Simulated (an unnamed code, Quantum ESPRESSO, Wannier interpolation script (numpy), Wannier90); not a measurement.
# Spin Hall response of Pb, part 2 of 2

Wanted: a Wannier model of Pb with spin–orbit coupling and its spin Hall conductivity.

Quantum ESPRESSO and Wannier90; PBEsol, plane waves, spinors with spin–orbit coupling; Wannier interpolation.

So far. Step 2 (SCF on spinors): The run, held to time reversal, converged; its Fermi energy lies at 11.05 eV on this program's zero.

**7. Check of the interpolation**

Level of this step: PBEsol plane-wave DFT on spinors with spin-orbit coupling, PseudoDojo norm-conserving fully relativistic potentials; Wannier interpolation (Wannier90).

Before any sum the model is held against the path.

The input, w.win:

```
(the same file with)
geninterp = true
```

On the command line:

```sh
$ OMP_NUM_THREADS=1 postw90.x w > geninterp.out
```

What it wrote:

```text
[excerpt: banners, tables of k-points and intermediate centres left out]
                                    SYSTEM
                                    ------
                              Lattice Vectors (Ang)
                    a_1     0.000000   2.475020   2.475020
                    a_2     2.475020   0.000000   2.475020
                    a_3     2.475020   2.475020   0.000000
                   Unit Cell Volume:      30.32258  (Ang^3)
                        Reciprocal-Space Vectors (Ang^-1)
                    b_1    -1.269320   1.269320   1.269320
                    b_2     1.269320  -1.269320   1.269320
                    b_3     1.269320   1.269320  -1.269320
 *----------------------------------------------------------------------------*
 |   Site       Fractional Coordinate          Cartesian Coordinate (Ang)     |
 +----------------------------------------------------------------------------+
 | pb   1   0.00000   0.00000   0.00000   |    0.00000   0.00000   0.00000    |
 *----------------------------------------------------------------------------*
 *-------------------------------- POSTW90 -----------------------------------*
 |  Number of Wannier Functions               :                 8             |
 |  Number of electrons per state             :                 1             |
 |  Scissor shift applied to conduction bands :             0.000             |
 |  Number of valence bands                   :       not defined             |
 |  Fermi energy (eV)                         :             0.000             |
 |  Output verbosity (1=low, 5=high)          :                 1             |
 |  Timing Level (1=low, 5=high)              :                 1             |
 |  Optimisation (0=memory, 3=speed)          :                 3             |
[... cut ...]
 |  Global interpolation k-points defined     :                 F             |
 *----------------------------------------------------------------------------*
 *----------------------------------------------------------------------------*
 *------------------------Generic Band Interpolation--------------------------*
 |  Compute Properties at given k-points      :                 T             |
 |  Calculate band gradients                  :                 F             |
 |  Write data into a single file             :                 T             |
 *----------------------------------------------------------------------------*
 *---------------------------------- K-MESH ----------------------------------*
 +----------------------------------------------------------------------------+
 |                    Distance to Nearest-Neighbour Shells                    |
 |                    ------------------------------------                    |
 |          Shell             Distance (Ang^-1)          Multiplicity         |
 |          -----             -----------------          ------------         |
 +----------------------------------------------------------------------------+
 | The b-vectors are chosen automatically                                     |
 | The following shells are used:                       1                     |
 +----------------------------------------------------------------------------+
 |                        Shell   # Nearest-Neighbours                        |
 |                        -----   --------------------                        |
 |                          1               8                                 |
 +----------------------------------------------------------------------------+
 | Completeness relation is fully satisfied [Eq. (B1), PRB 56, 12847 (1997)]  |
 +----------------------------------------------------------------------------+
 |                  b_k Vectors (Ang^-1) and Weights (Ang^2)                  |
 |                  ----------------------------------------                  |
 |            No.         b_k(x)      b_k(y)      b_k(z)        w_b           |
 |            ---        --------------------------------     --------        |
 +----------------------------------------------------------------------------+
 |                           b_k Directions (Ang^-1)                          |
 |                           -----------------------                          |
 |            No.           x           y           z                         |
 |            ---        --------------------------------                     |
 +----------------------------------------------------------------------------+
 Reading restart information from file w.chk :
 written on   at 23:58:59 ... done
 *---------------------------------------------------------------------------*
 |                      Generic Band Interpolation routines                  |
 *---------------------------------------------------------------------------*
 |                                All done.                                  |
 *---------------------------------------------------------------------------*
 All done: postw90 exiting
```

On 1 MPI rank of Arm Neoverse V1, shared host.

Wannier model against the run's bands. The electronic bands at the labelled points (eV, zero at the Fermi level; # counts the bands kept):

| point | #1 | #2 | #3 | #4 | #5 | #6 |
| --- | --- | --- | --- | --- | --- | --- |
| Γ | 5.20 | 5.20 | 8.54 | 8.54 | 8.54 | 8.54 |
| halfway | 1.64 | 1.64 | 3.75 | 3.75 | 4.74 | 4.74 |
| X | -2.95 | -2.95 | 1.67 | 1.67 | 2.89 | 2.89 |
| halfway | -2.87 | -2.87 | 0.84 | 0.84 | 2.69 | 2.69 |
| U | -2.57 | -2.57 | -1.18 | -1.18 | 3.17 | 3.17 |
| halfway | -2.41 | -2.41 | -0.48 | -0.48 | 2.23 | 2.23 |
| K | -2.57 | -2.57 | -1.18 | -1.18 | 3.17 | 3.17 |
| halfway | 0.45 | 0.45 | 2.58 | 2.58 | 6.79 | 6.79 |
| Γ | 5.20 | 5.20 | 8.54 | 8.54 | 8.54 | 8.54 |
| halfway | 0.48 | 0.48 | 5.52 | 5.52 | 7.41 | 7.41 |
| L | -3.81 | -3.81 | 4.65 | 4.65 | 6.57 | 6.57 |

The same for DFT:

| point | #1 | #2 | #3 | #4 | #5 | #6 |
| --- | --- | --- | --- | --- | --- | --- |
| Γ | 5.20 | 5.20 | 8.54 | 8.54 | 8.54 | 8.54 |
| X | -3.29 | -3.29 | 1.57 | 1.57 | 2.85 | 2.85 |
| U | -2.44 | -2.44 | -0.96 | -0.96 | 3.16 | 3.16 |
| K | -2.44 | -2.44 | -0.96 | -0.96 | 3.16 | 3.16 |
| Γ | 5.20 | 5.20 | 8.54 | 8.54 | 8.54 | 8.54 |
| L | -4.16 | -4.16 | 4.67 | 4.67 | 6.61 | 6.61 |

The first set of electronic bands as a text plot (rows in eV, shown from -3.8 to 2.2 only):

```
    2.1 |                       *                        *
    1.9 |           *
    1.6 |      **    ****                     *
    1.3 |
    1.1 |                *                 *
    0.8 |
    0.6 |                                                 *
    0.3 |        *        *                 **
    0.1 |                                **
   -0.2 |
   -0.4 |                  *    *
   -0.7 |         **             *         *
   -0.9 |                      *  *     *                  **
   -1.2 |                   ***    ***
   -1.4 |                             ** **
   -1.7 |
   -1.9 |           *
   -2.2 |                               *                    *
   -2.4 |                    ******** **
   -2.7 |            **    **        *
   -2.9 |              ****                                   *
   -3.2 |
   -3.4 |
   -3.7 |                                                      **
         Γ             X    U        K              Γ           L
```

Numbers from this step:

| Item | Value |
| --- | --- |
| miss along the path near the Fermi energy, r.m.s. | 0.1933 eV |
| miss along the path near the Fermi energy, largest | 0.3656 eV |

**8. Berry-phase sums**

Now the model is summed over the zone. Several meshes show the convergence; the finer ones use the symmetry of the state to skip equivalent points.

A script takes Wannier90's subspace and gauge as they are, with no iterations of its own, and reads the exact spin matrices. Pairs of states closer than 0.02 eV are damped in the spin and orbital sums (the key broadening serves the optics alone). Meshes are rounded to multiples of the Wannier mesh, and the results are averaged over the point group, which imposes its zeros and equalities. 

The input, berry.in:

```
seed = w
model = wannier90
reduce_mesh = true
fermi_energy = 11.05458
temperature = 100
threads = 4
electrons = 4
meshes = 35 35 35  75 75 75  110 110 110
outer_window = -0.67 22.48
frozen_window = -0.67 12.8
broadening = 0.05
```

On the command line:

```sh
$ python berry.py berry.in
```

What it wrote:

```text
Wannier interpolation of Berry-phase quantities

 bands 14, functions 8, k-points 125 (5 5 5), neighbours 8
 states in the outer window: 10 to 12; frozen: 2 to 6
 subspace: Omega_I = 13.3647 A^2 [...]; least singular value of the projections 5.93e-01; [...]; share on the trial orbitals 0.9785
 total spread 19.7832 A^2
   n      centre (A)                     spread (A^2)
   1    0.0000    0.0000    0.0000     1.6419
   2    0.0000    0.0000    0.0000     1.6419
   3    0.0000    0.0000    0.0000     2.7499
   4    0.0000    0.0000    0.0000     2.7499
   5    0.0000    0.0000    0.0000     2.7499
   6    0.0000    0.0000    0.0000     2.7499
[...]
sums are averaged over 96 operations of the point group (48 with time reversal)
 Fermi level of the model for 4 electrons at 100 K: 11.0558 eV (+1 meV from the typed one)
 model ready after 0 s

 anomalous Hall conductivity at the Fermi level (S/cm)
   mesh            T = 0: yz          zx          xy    |  T: yz          zx          xy       seconds   points summed
   35   35   35          0.0         0.0         0.0  |         0.0         0.0         0.0       1.3     42875
   75   75   75          0.0         0.0         0.0  |         0.0         0.0         0.0       0.6     15000
  110  110  110          0.0         0.0         0.0  |         0.0         0.0         0.0       1.3     41000
 mesh 35 35 35: spin Hall z:xy x:yz y:zx      35.4      35.4      35.4; orbital    1690.0    1690.0    1690.0; Nernst   0.000   0.000   0.000
 mesh 75 75 75: spin Hall z:xy x:yz y:zx      35.0      35.0      35.0; orbital    1687.4    1687.4    1687.4; Nernst   0.000   0.000   0.000
 mesh 110 110 110: spin Hall z:xy x:yz y:zx      35.0      35.0      35.0; orbital    1688.6    1688.6    1688.6; Nernst   0.000   0.000   0.000
 largest part removed by the averaging on the shifted mesh 35 35 35 (noise of model and mesh): ahc 0, shc 1, ohc 4

 at the Fermi level, T = 100 K: states below 4.000, density of states 0.479 /eV a cell
[...]
plasma energies xx yy zz (eV):    9.014    9.014    9.014
[...]
spin Hall conductivity ((hbar/e) S/cm); rows current, columns field
   x         0.0        0.0        0.0
             0.0        0.0       35.0
             0.0      -35.0        0.0
   y         0.0        0.0      -35.0
             0.0        0.0        0.0
            35.0        0.0        0.0
   z         0.0       35.0        0.0
           -35.0        0.0        0.0
             0.0        0.0        0.0
 orbital (atom-centred) Hall conductivity ((hbar/e) S/cm); rows current, columns field
   x         0.0        0.0        0.0
             0.0        0.0     1688.6
             0.0    -1688.6        0.0
   y         0.0        0.0    -1688.6
             0.0        0.0        0.0
          1688.6        0.0        0.0
   z         0.0     1688.6        0.0
         -1688.6        0.0        0.0
             0.0        0.0        0.0
[...]
done after 4 s
```

It took 4.1 s on 4 threads; peak memory 0.09 GiB; 13 s of CPU time.

The model misses the run's bands near the Fermi energy by more than 50 meV r.m.s. or 400 meV, so its sums are not taken as properties.

Read from the output:

- least singular value of the projections: 0.5930
- miss along the path near the Fermi energy, r.m.s.: 0.1933 eV
- miss along the path near the Fermi energy, largest: 0.3656 eV

**9. Spin Hall conductivity by postw90**

postw90 gives one component by its own formula, as a check of size and sign.

The input, w.win:

```
(the same file with)
berry = true
berry_task = shc
shc_method = qiao
berry_kmesh = 55 55 55
shc_alpha = 1
shc_beta = 2
shc_gamma = 3
kubo_adpt_smr = false
kubo_smr_fixed_en_width = 0.05
fermi_energy_min = 10.0546
fermi_energy_max = 12.0546
fermi_energy_step = 0.1
```

On the command line:

```sh
$ OMP_NUM_THREADS=1 mpirun -n 4 postw90.x w > shc.out
```

What it wrote:

```text
[excerpt: banners, tables of k-points and intermediate centres left out]
                                    SYSTEM
                                    ------
                              Lattice Vectors (Ang)
                    a_1     0.000000   2.475020   2.475020
                    a_2     2.475020   0.000000   2.475020
                    a_3     2.475020   2.475020   0.000000
                   Unit Cell Volume:      30.32258  (Ang^3)
                        Reciprocal-Space Vectors (Ang^-1)
                    b_1    -1.269320   1.269320   1.269320
                    b_2     1.269320  -1.269320   1.269320
                    b_3     1.269320   1.269320  -1.269320
 *----------------------------------------------------------------------------*
 |   Site       Fractional Coordinate          Cartesian Coordinate (Ang)     |
 +----------------------------------------------------------------------------+
 | pb   1   0.00000   0.00000   0.00000   |    0.00000   0.00000   0.00000    |
 *----------------------------------------------------------------------------*
 *-------------------------------- POSTW90 -----------------------------------*
 |  Number of Wannier Functions               :                 8             |
 |  Number of electrons per state             :                 1             |
 |  Scissor shift applied to conduction bands :             0.000             |
 |  Number of valence bands                   :       not defined             |
 |  Fermi energy     :      21 steps from   10.055 to   12.055 eV             |
 |  Output verbosity (1=low, 5=high)          :                 1             |
 |  Timing Level (1=low, 5=high)              :                 1             |
 |  Optimisation (0=memory, 3=speed)          :                 3             |
[... cut ...]
 +----------------------------------------------------------------------------+
 | Completeness relation is fully satisfied [Eq. (B1), PRB 56, 12847 (1997)]  |
 +----------------------------------------------------------------------------+
 |                  b_k Vectors (Ang^-1) and Weights (Ang^2)                  |
 |                  ----------------------------------------                  |
 |            No.         b_k(x)      b_k(y)      b_k(z)        w_b           |
 |            ---        --------------------------------     --------        |
 +----------------------------------------------------------------------------+
 |                           b_k Directions (Ang^-1)                          |
 |                           -----------------------                          |
 |            No.           x           y           z                         |
 |            ---        --------------------------------                     |
 +----------------------------------------------------------------------------+
 Reading restart information from file w.chk :
 written on   at 23:58:59 ... done
 Reading overlaps from w.mmn in get_AA_R
 Reading spin matrices from w.spn in get_SS_R : Created
 Reading spin matrices from w.spn in get_SHC_R : Created
 Reading overlaps from w.mmn in get_SHC_R
 Properties calculated in module  b e r r y
   * Spin Hall Conductivity
     Qiao's SHC (Phys.Rev.B 98.214402)
     Fermi energy scan
 Calculation started
 Interpolation grid: 55 55 55
 Using fixed smearing
       fixed smearing width    0.050 eV
 Output data files related to Spin Hall conductivity:
   * w-shc-fermiscan.dat
 All done: postw90 exiting
```

Hardware: 4 MPI ranks.

T = 0 K, mesh [55, 55, 55]. Spin Hall conductivity, z:xy against shift of the Fermi energy, zero at the Fermi energy typed for the model:

| shift of the Fermi energy (eV) | spin Hall conductivity, z:xy ((hbar/e) S/cm) |
| --- | --- |
| -1.000 | -342 |
| -0.900 | -302 |
| -0.800 | -264 |
| -0.700 | -213 |
| -0.600 | -164 |
| -0.500 | -126 |
| -0.400 | -103 |
| -0.300 | -81.6 |
| -0.200 | -68.6 |
| -0.100 | -55.6 |
| 0.000 | -45.8 |
| 0.100 | -39.8 |
| 0.200 | -34.3 |
| 0.300 | -29.9 |
| 0.400 | -27.7 |
| 0.500 | -26.1 |
| 0.600 | -25.2 |
| 0.700 | -24 |
| 0.800 | -24.2 |
| 0.900 | -25.8 |
| 1.000 | -27.1 |

The scan is centred on the Fermi energy typed for the model. At zero temperature and on this coarse mesh it is a rough check.

**10. Outcome**

| Property | Result |
| --- | --- |
| Hall conductivities | none obtained |

**Reading.** No Hall value is taken from this chain: the model missed its limits, as told above.

[Logs and program files are shortened in this print: banners, set-up blocks, solver, clock and traceback lines can be left out without a mark of their own.]

[Logs are printed without paths, hosts, clocks, repeated set-up lines and the standing remarks that a program may print on its own settings, such as how far it seeks lower states.]

[Hosts, paths, dates, database ids (printed as entryN), source tags and the programs' standing remarks are cut or masked in the printed files.]

[Where a cell is said to come from a database of computed structures, the database is the Materials Project.]

[Lattice constants of own cells that a recipe calls measured were typed without a cited source.]

[This study's Quantum ESPRESSO runs used version 7.5.]
